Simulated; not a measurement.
## PbSe (Clausthalite, Fm-3m) under uniaxial strain along [110]

Wanted: the shifts of the zone-centre modes of PbSe (Clausthalite, Fm-3m) with strain.

Main program and level: unnamed code; DFT PBE, scalar-relativistic, plane waves, PAW; PAW set soft_1.

## Step 1: The structure

The structure is cubic, space group Fm-3m (No. 225). Conventional cell: a = 6.121 Å, b = 6.121 Å, c = 6.121 Å, α = 90.00°, β = 90.00°, γ = 90.00°. Nearest to Se lie 6 Pb at 3.06 Å. Nearest to Pb lie 6 Se at 3.06 Å. Farther neighbours and most contacts between anions are not listed.

## Step 2: Bringing the structure to rest

Harmonic phonons are second derivatives at a point where the forces vanish, and they are wanted at zero stress, so atoms and cell are relaxed first.

input.yaml reads:

```yaml
crystal:
  lattice:
    - [0.0, 3.06065, 3.06065]
    - [3.06065, 0.0, 3.06065]
    - [3.06065, 3.06065, 0.0]
  atoms:
    - { symbol: Se, position: [0.5, 0.5, 0.5] }
    - { symbol: Pb, position: [0.0, 0.0, 0.0] }
kpoints:
  mp_grid: { grid: [10, 10, 10] }
hamiltonian:
  xc: pbe
  pseudopotentials: { kind: paw, paw: { folder: soft_1 } }
scf:
  occupations: { method: gaussian, width: 0.01 }
output:
  forces: true
  stress: true
  eigenvalues: true
  write_density: true
  write_potential: true
  elf: true
  volumetric_format: npy
relax:
  adjacent_minimum: "off"
  f_tol: 0.005
  max_steps: 80
  cell: { stress_tol: 0.05 }
```

Run with:

```sh
dft run input.yaml --threads 4 --pin off --max-ram 10240MiB --backend cpu --events-out ev --progress --plain --runs-dir out
```

Numbers of over 12 decimals in the logs are rounded to 6 here.

What it wrote:

```text
Engine: dft, x86_64-unknown-linux-gnu
Pseudopotentials: kind: paw
Pseudopotential: Se, paw, valence charge 16, recommended cutoff 420 eV (normal), soft_1/Se.paw
Pseudopotential: Pb, paw, valence charge 14, recommended cutoff 420 eV (normal), soft_1/Pb.paw
Functional definition: PBE
  parameter kappa = 0.804
  parameter beta = 0.066725
  exchange = pbe_x(kappa = kappa, mu = beta*pi^2/3)
  correlation = pbe_c(beta = beta)
Crystal: 2 atoms, lattice volume = 57.342 Å³
Basis set: ecut = 420 eV, 1139 PW (Γ), exchange–correlation on 60×60×60 points (8 copies of the dense FFT grid, shifted against one another)
Bands: 19, of which v1, the nominal top of the filled ones, is band 15 counted from 1 (14 counted from 0)
Symmetry: 48 space group operations
Space group: Fm-3m (ITA 225), of the structure as read, at distance tolerance 3.9e-5 Å
k-points: 47 of 1000
Non-local potential: Se, projectors of the file, l = 0: 2, l = 1: 2, l = 2: 3, l = 3: 1
Non-local potential: Pb, projectors of the file, l = 0: 2, l = 1: 2, l = 2: 2, l = 3: 1
PAW form: soft (Blöchl's): semilocal exchange-correlation on the pseudo side does not see the compensation charge
PAW one-centre angular grid: Se, 590 points (default); XC on 64 Gauss nodes
PAW one-centre angular grid: Pb, 590 points (default); XC on 64 Gauss nodes
Initial density: superposition of atomic densities (chi_scale 0.1, normalization cell, long waves kept (reshape's long-wave potential 0.00 eV rms))
Initial wavefunctions: pseudopotential atomic-orbital guess
Functional: x = pbe(κ = 0.804, μ = 0.219515), c = pbe(β = 0.066725)
SCF iter   1: F=—  HF=-17379.120430 eV  |F-HF|=—  |Δ(HF+E_count)|=         —  Δρ=2.12e-2  dr2=4.06e-1  ethr=3.10e-3  ⟨swp⟩=7.2  Hψ=4697  notcnv=0
preconditioner: auto → none  [insulator: Δε(μ)=0.450 eV  Ē_g=15.248 eV  σ=0.010 eV  W_gap=1.00  n_scr=14 (ndim 8)  ℏωp=21.9 eV  f_vac=0.000  D(μ)=0.00/eV (n_scr^D=0)  ε∞_Penn≈3.1]
SCF iter   2: F=—  HF=-17379.050653 eV  |F-HF|=—  |Δ(HF+E_count)|=   6.98e-2  Δρ=1.07e-2  dr2=1.01e-1  ethr=1.35e-3  ⟨swp⟩=2.0  Hψ=1452  notcnv=0
SCF iter   3: F=—  HF=-17379.032022 eV  |F-HF|=—  |Δ(HF+E_count)|=   1.86e-2  Δρ=1.44e-3  dr2=1.03e-3  ethr=3.38e-4  ⟨swp⟩=2.6  Hψ=1314  notcnv=0
SCF iter   4: F=—  HF=-17379.031314 eV  |F-HF|=—  |Δ(HF+E_count)|=   7.08e-4  Δρ=3.86e-4  dr2=2.64e-5  ethr=3.43e-6  ⟨swp⟩=2.2  Hψ=2127  notcnv=0
SCF iter   5: F=—  HF=-17379.031382 eV  |F-HF|=—  |Δ(HF+E_count)|=   6.83e-5  Δρ=1.04e-4  dr2=3.29e-6  ethr=8.80e-8  ⟨swp⟩=2.0  Hψ=1783  notcnv=0
SCF iter   6: F=—  HF=-17379.031385 eV  |F-HF|=—  |Δ(HF+E_count)|=   2.76e-6  Δρ=2.71e-5  dr2=1.47e-7  ethr=1.10e-8  ⟨swp⟩=2.0  Hψ=1598  notcnv=0
SCF iter   7: F=-17379.031386 eV  HF=-17379.031386 eV  |F-HF|=5.57e-9  |Δ(HF+E_count)|=   6.71e-7  Δρ=4.09e-6  dr2=5.71e-9  ethr=3.33e-10  ⟨swp⟩=9.1  Hψ=6144  notcnv=0
SCF 1 converged in 7 iterations: F = -17379.031386 eV  dr2 = 5.71e-9
  greatest PAW one-centre occupation: 1.000 electrons in one spin orbital (limit 2), on the Se atom at site 0 (counted from 0), in its partial waves of l = 2
relax step   1: F+E_penalty+E_count = -17379.03138568 eV  Δ(F+E_penalty+E_count) = +0.000e0 eV  max|allowed force component| = 2.761e-30 eV/Å  Δτ_max = 0.0000 Å  P = +2.434 GPa  Ω = 57.342 Å³  (7 SCF iters, dr2 threshold 1.00e-7 eV, accepted)
Crystal: 2 atoms, lattice volume = 61.386 Å³
Basis set: ecut = 420 eV, 1243 PW (Γ), exchange–correlation on 60×60×60 points (8 copies of the dense FFT grid, shifted against one another)
Initial density: handed on by an earlier stage of this run
Initial wavefunctions: those handed on with the density
iter 1 solved again at ethr=8.52e-6 eV; its pass at ethr=3.10e-3 eV (dr2=2.56e-3 eV) is discarded
SCF iter   1: F=—  HF=-17379.047255 eV  |F-HF|=—  |Δ(HF+E_count)|=         —  Δρ=1.42e-3  dr2=2.32e-3  ethr=8.52e-6  ⟨swp⟩=2.9  Hψ=6541  notcnv=0
preconditioner: auto → none  [insulator: Δε(μ)=0.515 eV  Ē_g=15.088 eV  σ=0.010 eV  W_gap=1.00  n_scr=14 (ndim 8)  ℏωp=21.2 eV  f_vac=0.037  D(μ)=0.00/eV (n_scr^D=0)  ε∞_Penn≈3.0]
SCF iter   2: F=—  HF=-17379.047049 eV  |F-HF|=—  |Δ(HF+E_count)|=   2.07e-4  Δρ=7.84e-4  dr2=5.42e-4  ethr=7.73e-6  ⟨swp⟩=3.0  Hψ=1457  notcnv=0
SCF iter   3: F=—  HF=-17379.047064 eV  |F-HF|=—  |Δ(HF+E_count)|=   1.57e-5  Δρ=3.46e-4  dr2=9.96e-5  ethr=1.81e-6  ⟨swp⟩=2.4  Hψ=1701  notcnv=0
SCF iter   4: F=—  HF=-17379.047095 eV  |F-HF|=—  |Δ(HF+E_count)|=   3.11e-5  Δρ=5.96e-5  dr2=1.75e-6  ethr=3.32e-7  ⟨swp⟩=2.3  Hψ=1484  notcnv=0
SCF iter   5: F=-17379.047097 eV  HF=-17379.047097 eV  |F-HF|=1.62e-7  |Δ(HF+E_count)|=   1.50e-6  Δρ=2.36e-5  dr2=1.69e-7  ethr=6.67e-10  ⟨swp⟩=11.2  Hψ=8647  notcnv=0
SCF 2 converged in 5 iterations: F = -17379.047097 eV  dr2 = 1.69e-7
relax step   2: F+E_penalty+E_count = -17379.04709698 eV  Δ(F+E_penalty+E_count) = -1.571e-2 eV  max|allowed force component| = 2.925e-30 eV/Å  Δτ_max = 0.0000 Å  P = -0.943 GPa  Ω = 61.386 Å³  energy of the carried Pulay correction = -5.029e-4 eV  (5 SCF iters, dr2 threshold 2.00e-7 eV, accepted)
Crystal: 2 atoms, lattice volume = 60.200 Å³
iter 1 solved again at ethr=9.20e-7 eV; its pass at ethr=3.10e-3 eV (dr2=2.76e-4 eV) is discarded
SCF iter   1: F=—  HF=-17379.051093 eV  |F-HF|=—  |Δ(HF+E_count)|=         —  Δρ=3.96e-4  dr2=1.75e-4  ethr=9.20e-7  ⟨swp⟩=3.0  Hψ=6430  notcnv=0
preconditioner: auto → none  [insulator: Δε(μ)=0.441 eV  Ē_g=15.165 eV  σ=0.010 eV  W_gap=1.00  n_scr=14 (ndim 8)  ℏωp=21.4 eV  f_vac=0.026  D(μ)=0.00/eV (n_scr^D=0)  ε∞_Penn≈3.0]
SCF iter   2: F=—  HF=-17379.051069 eV  |F-HF|=—  |Δ(HF+E_count)|=   2.39e-5  Δρ=2.20e-4  dr2=3.80e-5  ethr=5.82e-7  ⟨swp⟩=2.0  Hψ=1251  notcnv=0
SCF iter   3: F=—  HF=-17379.051069 eV  |F-HF|=—  |Δ(HF+E_count)|=   2.14e-7  Δρ=9.15e-5  dr2=6.63e-6  ethr=1.27e-7  ⟨swp⟩=2.2  Hψ=1205  notcnv=0
SCF iter   4: F=-17379.051070 eV  HF=-17379.051070 eV  |F-HF|=4.61e-8  |Δ(HF+E_count)|=   1.01e-6  Δρ=1.43e-5  dr2=1.42e-7  ethr=6.67e-10  ⟨swp⟩=8.2  Hψ=7123  notcnv=0
SCF 3 converged in 4 iterations: F = -17379.051070 eV  dr2 = 1.42e-7
relax step   3: F+E_penalty+E_count = -17379.05107022 eV  Δ(F+E_penalty+E_count) = -3.973e-3 eV  max|allowed force component| = 6.837e-30 eV/Å  Δτ_max = 0.0000 Å  P = -0.077 GPa  Ω = 60.200 Å³  energy of the carried Pulay correction = -3.613e-4 eV  (4 SCF iters, dr2 threshold 2.00e-7 eV, accepted)
[...]
relax step   4: F+E_penalty+E_count = -17379.05110742 eV  Δ(F+E_penalty+E_count) = -3.720e-5 eV  max|allowed force component| = 2.301e-30 eV/Å  Δτ_max = 0.0000 Å  P = +0.002 GPa  Ω = 60.097 Å³  energy of the carried Pulay correction = -3.488e-4 eV  (4 SCF iters, dr2 threshold 1.49e-8 eV, accepted)
Initial wavefunctions: pseudopotential atomic-orbital guess (no wavefunctions were taken with the density)
iter 1 solved again at ethr=5.80e-8 eV; its pass at ethr=3.10e-3 eV (dr2=1.74e-5 eV) is discarded
SCF iter   1: F=—  HF=-17379.044202 eV  |F-HF|=—  |Δ(HF+E_count)|=         —  Δρ=7.42e-4  dr2=1.23e-5  ethr=5.80e-8  ⟨swp⟩=3.2  Hψ=7326  notcnv=0
preconditioner: auto → none  [insulator: Δε(μ)=0.444 eV  Ē_g=15.170 eV  σ=0.010 eV  W_gap=1.00  n_scr=14 (ndim 8)  ℏωp=21.4 eV  f_vac=0.026  D(μ)=0.00/eV (n_scr^D=0)  ε∞_Penn≈3.0]
SCF iter   2: F=—  HF=-17379.049700 eV  |F-HF|=—  |Δ(HF+E_count)|=   5.50e-3  Δρ=3.73e-4  dr2=5.14e-6  ethr=4.09e-8  ⟨swp⟩=2.0  Hψ=1312  notcnv=0
SCF iter   3: F=—  HF=-17379.050878 eV  |F-HF|=—  |Δ(HF+E_count)|=   1.18e-3  Δρ=2.12e-4  dr2=7.35e-7  ethr=1.71e-8  ⟨swp⟩=2.0  Hψ=1128  notcnv=0
SCF iter   4: F=—  HF=-17379.051424 eV  |F-HF|=—  |Δ(HF+E_count)|=   5.46e-4  Δρ=4.98e-5  dr2=5.89e-8  ethr=2.45e-9  ⟨swp⟩=2.0  Hψ=1590  notcnv=0
SCF iter   5: F=—  HF=-17379.051454 eV  |F-HF|=—  |Δ(HF+E_count)|=   3.05e-5  Δρ=6.60e-6  dr2=3.15e-9  ethr=1.96e-10  ⟨swp⟩=2.0  Hψ=1598  notcnv=0
SCF iter   6: F=—  HF=-17379.051455 eV  |F-HF|=—  |Δ(HF+E_count)|=   5.00e-7  Δρ=6.55e-7  dr2=1.03e-10  ethr=1.05e-11  ⟨swp⟩=2.0  Hψ=1087  notcnv=0
SCF iter   7: F=-17379.051455 eV  HF=-17379.051455 eV  |F-HF|=0.00e0  |Δ(HF+E_count)|=   3.11e-9  Δρ=7.77e-8  dr2=7.35e-12  ethr=1.00e-12  ⟨swp⟩=6.2  Hψ=4049  notcnv=0
SCF 5 converged in 7 iterations: F = -17379.051455 eV  dr2 = 7.35e-12
relax step   5: F+E_penalty+E_count = -17379.05145482 eV  Δ(F+E_penalty+E_count) = -3.474e-4 eV  max|allowed force component| = 2.695e-30 eV/Å  Δτ_max = 0.0000 Å  P = +0.001 GPa  Ω = 60.097 Å³  stress off target by 1.08e-3 GPa  SCF on the basis re-selected at this cell (its energy is not comparable with the rows above)  (7 SCF iters)
basis re-selected at this cell: Δ(F+E_penalty+E_count) = -3.474e-4 eV, ΔP = -0.001 GPa vs the last step (what re-selecting the basis moved, of the pressure what is left beyond the Pulay correction that the steps carried, after the strain that the cell walked since its last selection, with what the two solves' SCF thresholds leave and, on support functions, any second-order correction that the steps lacked; it is no m [...]
SCF converged after 7 iterations
Free energy (F): -17379.051455 eV
Harris-Foulkes:  -17379.051455 eV  (|F-HF|=0.00e0)
Internal energy: -17379.051455 eV  (E = F + TS)
E sigma→0 (E₀):  -17379.051455 eV
Fermi energy:    8.398256 eV
--- Per-component energies (eV) ---
  E_band       = -444.837692
  E_kinetic    = 401.652316
  E_local      = -3793.809081  (includes V_loc(G=0)·N_el)
  E_nonlocal   = -49.219472
  E_hartree    = 1839.663699
  E_xc         = -291.493776
  E_vxc        = -228.828522  (∫ρ·V_xc dr)
  E_paw        = -12520.877986  (= ΣΔE_a)
  E_vpaw       = -453.960052  (= ΣTr[D̂ρ^β])
  E_aug_tail   = -0.000369  (compensation charges beyond the density's cutoff)
  E_ewald      = -2964.966787
  E_smearing   = -0.000000  (= −TS)
  E_closure    = -0.000000  (closes the sum)
  Σ components = -17379.051455   (vs F -17379.051455, Δ=0.00e0)
--- Forces (eV/Å), atoms counted from 1 ---
  atom   1  Se    -0.00000000     0.00000000     0.00000000
  atom   2  Pb    -0.00000000     0.00000000    -0.00000000
  max |Σ_I F_I| component: 6.18e-30 eV/Å
--- Stress (GPa, compression-positive) ---
        0.001082      -0.000000      -0.000000
       -0.000000       0.001082       0.000000
       -0.000000      -0.000000       0.001082
  P = ⅓ Tr σ = 0.0011 GPa (0.011 kbar)
--- Band table (eV; the first three rows and the last of 47) ---
  k-point 0: bands = [... 11 lower, 1.8349, 6.5435, 6.5435, 6.5435, 12.8218, 12.8218, 12.8218, 14.8357]
  k-point 1: bands = [... 11 lower, 1.6164, 6.5677, 6.5677, 6.6934, 12.1117, 12.3991, 12.3991, 14.6866]
  k-point 2: bands = [... 11 lower, 1.0734, 6.6397, 6.6397, 7.0451, 10.9378, 11.5711, 11.5711, 14.6621]
  k-point 46: bands = [... 11 lower, 0.4044, 4.0911, 4.5863, 7.1670, 10.5627, 12.8439, 13.4075, 15.0875]
--- Relaxed structure (4 steps of the walk, 4 accepted, 1 SCFs on fresh bases) ---
  F+E_penalty+E_count = -17379.05145482 eV   max|allowed force component| = 2.695e-30 eV/Å   (the final SCF, on the basis selected at the relaxed cell)
  cell:  # Å, volume = 60.0966 Å³
    - [0, 3.108899, 3.108899]
    - [3.108899, 0, 3.108899]
    - [3.108899, 3.108899, 0]
  atoms:
    - { symbol: Se, position: [0.5, 0.5, 0.5] }
    - { symbol: Pb, position: [0, 0, 0] }
```

Run time: 8.9 s. Hardware: 4 threads of AMD EPYC (Zen 3), shared host; peak memory 0.43 GiB; 27 s of CPU time.

Step by step:

| step | energy less that of the first step (eV) | largest force component (eV/Å) | pressure (GPa) | volume (Å³) |
| --- | --- | --- | --- | --- |
| 1 | 0.0000 | 0.0000 | 2.43 | 57.34 |
| 2 | -0.0157 | 0.0000 | -0.94 | 61.39 |
| 3 | -0.0197 | 0.0000 | -0.08 | 60.20 |
| 4 | -0.0197 | 0.0000 | 0.00 | 60.10 |
| 5* | -0.0201 | 0.0000 | 0.00 | 60.10 |

Relaxation steps marked * repeat the geometry before them on a plane-wave basis chosen anew for their cell, so energy and pressure can jump there.

The run keeps the 48 symmetry operations that it works with, so distortions that break them were not tested.

| conventional cell, symmetrised | before | after | change |
| --- | --- | --- | --- |
| a (Å) | 6.121 | 6.218 | +1.6 % |
| b (Å) | 6.121 | 6.218 | +1.6 % |
| c (Å) | 6.121 | 6.218 | +1.6 % |
| volume (Å³/atom) | 28.67 | 30.05 | +4.8 % |

Final coordinates:

```cif
data_structure
_symmetry_space_group_name_H-M 'P 1'
_symmetry_Int_Tables_number 1
_cell_length_a 4.3966
_cell_length_b 4.3966
_cell_length_c 4.3966
_cell_angle_alpha 60.000
_cell_angle_beta 60.000
_cell_angle_gamma 60.000
_cell_volume 60.10
loop_
_atom_site_label
_atom_site_type_symbol
_atom_site_fract_x
_atom_site_fract_y
_atom_site_fract_z
_atom_site_occupancy
Se1 Se 0.50000 0.50000 0.50000 1
Pb2 Pb 0.00000 0.00000 0.00000 1
```

This step gave:

* pressure: 0.001082 GPa
* gap on the k-mesh: 0.4403 eV
* volume per atom: 30.05 Å³

ELF in the ac plane of the conventional cell at fractional y = 0.000, with atoms of Se and Pb within 0.2 Å of it. It is the smooth field of the valence electrons, not physical close to the nuclei.

Values, 9 rows by 16 columns, each cell a mean:
```
0.18 0.34 0.40 0.25 0.37 0.71 0.74 0.54 0.47 0.68 0.76 0.53 0.24 0.34 0.40 0.22
0.34 0.31 0.22 0.12 0.17 0.42 0.59 0.66 0.67 0.63 0.51 0.25 0.11 0.18 0.28 0.34
0.54 0.50 0.38 0.18 0.09 0.15 0.24 0.30 0.31 0.27 0.19 0.10 0.11 0.29 0.46 0.53
0.62 0.73 0.74 0.48 0.22 0.31 0.41 0.32 0.28 0.38 0.37 0.22 0.33 0.67 0.76 0.67
0.23 0.57 0.77 0.57 0.27 0.37 0.35 0.08 0.04 0.23 0.42 0.27 0.41 0.74 0.70 0.34
0.72 0.75 0.70 0.42 0.18 0.27 0.39 0.37 0.36 0.40 0.34 0.19 0.28 0.61 0.74 0.73
0.42 0.38 0.27 0.12 0.08 0.15 0.26 0.32 0.33 0.29 0.20 0.10 0.09 0.21 0.34 0.41
0.37 0.36 0.28 0.15 0.22 0.52 0.69 0.73 0.73 0.71 0.61 0.34 0.15 0.22 0.34 0.38
0.09 0.27 0.41 0.27 0.39 0.73 0.73 0.43 0.33 0.61 0.77 0.56 0.26 0.36 0.38 0.14
```
Columns run along a (6.2 Å), rows up along c (6.2 Å), edges of the conventional cell, whose origin can differ from the input's. Atoms in or near the plane, at fractional coordinates: Se at (0.50, 0.00), Se at (0.00, 0.50), Pb at (0.00, 0.00), Pb at (0.50, 0.50).

Valence density in the ac plane of the conventional cell at fractional y = 0.000, with atoms of Se and Pb within 0.2 Å of it. It is the smooth field of the valence electrons, not physical close to the nuclei.

Ten steps, logarithmic in the rise over the least value, from '0' (0 e/Å³) to '9' (43 e/Å³), each cell a mean:
```
54210125873100145
43100012432100124
21000001111000011
00000000000000000
00000000000000000
11000001211000011
32100013442100123
85210134554100137
96210135654200148
63100024543100125
21100012331000012
10000000110000001
00000000000000000
10000000110000001
32100011221000012
54200013652100134
65310126983100245
```
Columns run along a (6.2 Å), rows up along c (6.2 Å), edges of the conventional cell, whose origin can differ from the input's. Atoms in or near the plane, at fractional coordinates: Se at (0.50, 0.00), Se at (0.00, 0.50), Pb at (0.00, 0.00), Pb at (0.50, 0.50).

Electrostatic potential energy in the ac plane of the conventional cell at fractional y = 0.000, with atoms of Se and Pb within 0.2 Å of it. With pseudopotentials it is smooth inside the atoms' cores, unlike the true potential.

Ten even steps from '0' (-33 eV) to '9' (12 eV), each cell a mean:
```
00279867985798500
01589975556899730
56899998778999875
89999999999999998
99999999889999999
78999986557999987
55799851003799865
96689720000589758
97589710100589759
75699830001699857
56899973125899976
89999998778999998
99999999999999999
78999999889999987
24799986567999852
00489965765899610
10279857995798500
```
Columns run along a (6.2 Å; values clipped at the 3rd and 97th percentile), rows up along c (6.2 Å), edges of the conventional cell, whose origin can differ from the input's. Atoms in or near the plane, at fractional coordinates: Se at (0.50, 0.00), Se at (0.00, 0.50), Pb at (0.00, 0.00), Pb at (0.50, 0.50).

In this step the volume went from 28.67 to 30.05 Å³/atom.

## Step 3: Tight relaxation

A first tight relaxation and response on 12×12×12 k points, not shown, drew a warning on the mesh, so the tight relaxation is repeated on 16×16×16 points.

input.yaml reads:

```yaml
crystal:
  lattice:
    - [0.0, 3.1088988456, 3.1088988456]
    - [3.1088988456, 0.0, 3.1088988456]
    - [3.1088988456, 3.1088988456, 0.0]
  atoms:
    - { symbol: Se, position: [0.5, 0.5, 0.5] }
    - { symbol: Pb, position: [0.0, 0.0, 0.0] }
kpoints:
  mp_grid: { grid: [16, 16, 16] }
hamiltonian:
  xc: pbe
  pseudopotentials: { kind: paw, paw: { folder: soft_1 } }
scf:
  occupations: { method: fixed }
output:
  forces: true
  stress: true
  eigenvalues: true
relax:
  adjacent_minimum: "off"
  f_tol: 0.001
  max_steps: 60
  cell: { stress_tol: 0.01 }
```

What it wrote:

```text
[...]
Crystal: 2 atoms, lattice volume = 60.097 Å³
Basis set: ecut = 420 eV, 1211 PW (Γ), exchange–correlation on 60×60×60 points (8 copies of the dense FFT grid, shifted against one another)
Bands: 19, of which v1, the nominal top of the filled ones, is band 15 counted from 1 (14 counted from 0)
Symmetry: 48 space group operations
[...]
k-points: 145 of 4096
[...]
k-point 144: bands = [... 11 lower, 0.3597, 4.3288, 4.3288, 7.5077, 10.1402, 13.1277, 13.1277, 15.8628]
--- Relaxed structure (1 steps of the walk, 1 accepted, 1 SCFs on fresh bases) ---
[...]
cell:  # Å, volume = 60.0966 Å³
    - [0.0, 3.1088988456, 3.1088988456]
    - [3.1088988456, 0.0, 3.1088988456]
    - [3.1088988456, 3.1088988456, 0.0]
  atoms:
    - { symbol: Se, position: [0.5, 0.5, 0.5] }
    - { symbol: Pb, position: [0.0, 0.0, 0.0] }
[key lines of the parts left out:]
SCF converged after 6 iterations
Free energy (F): -17379.051282 eV
Fermi energy:    8.178268 eV
P = ⅓ Tr σ = 0.0040 GPa (0.040 kbar)
```

Elapsed: 9.3 s, on 4 threads; peak memory 0.49 GiB; 31 s of CPU time.

Little changed from the start: no atom moved by 0.005 Å and no cell edge by 0.1 %.

Numbers from this step:

- pressure: 0.004046 GPa
- gap on the k-mesh: 0.4402 eV

The forces vanish by symmetry and the pressure is 0.004 GPa, within the tolerances set. The cell now holds 30.05 Å³/atom.

[end of part 1 of 3]

[Logs are printed without paths, hosts, clocks, repeated set-up lines and the standing remarks that a program may print on its own settings, such as how far it seeks lower states.]

[Hosts, paths, dates, database ids (printed as entryN), source tags and the programs' standing remarks are cut or masked in the printed files.]
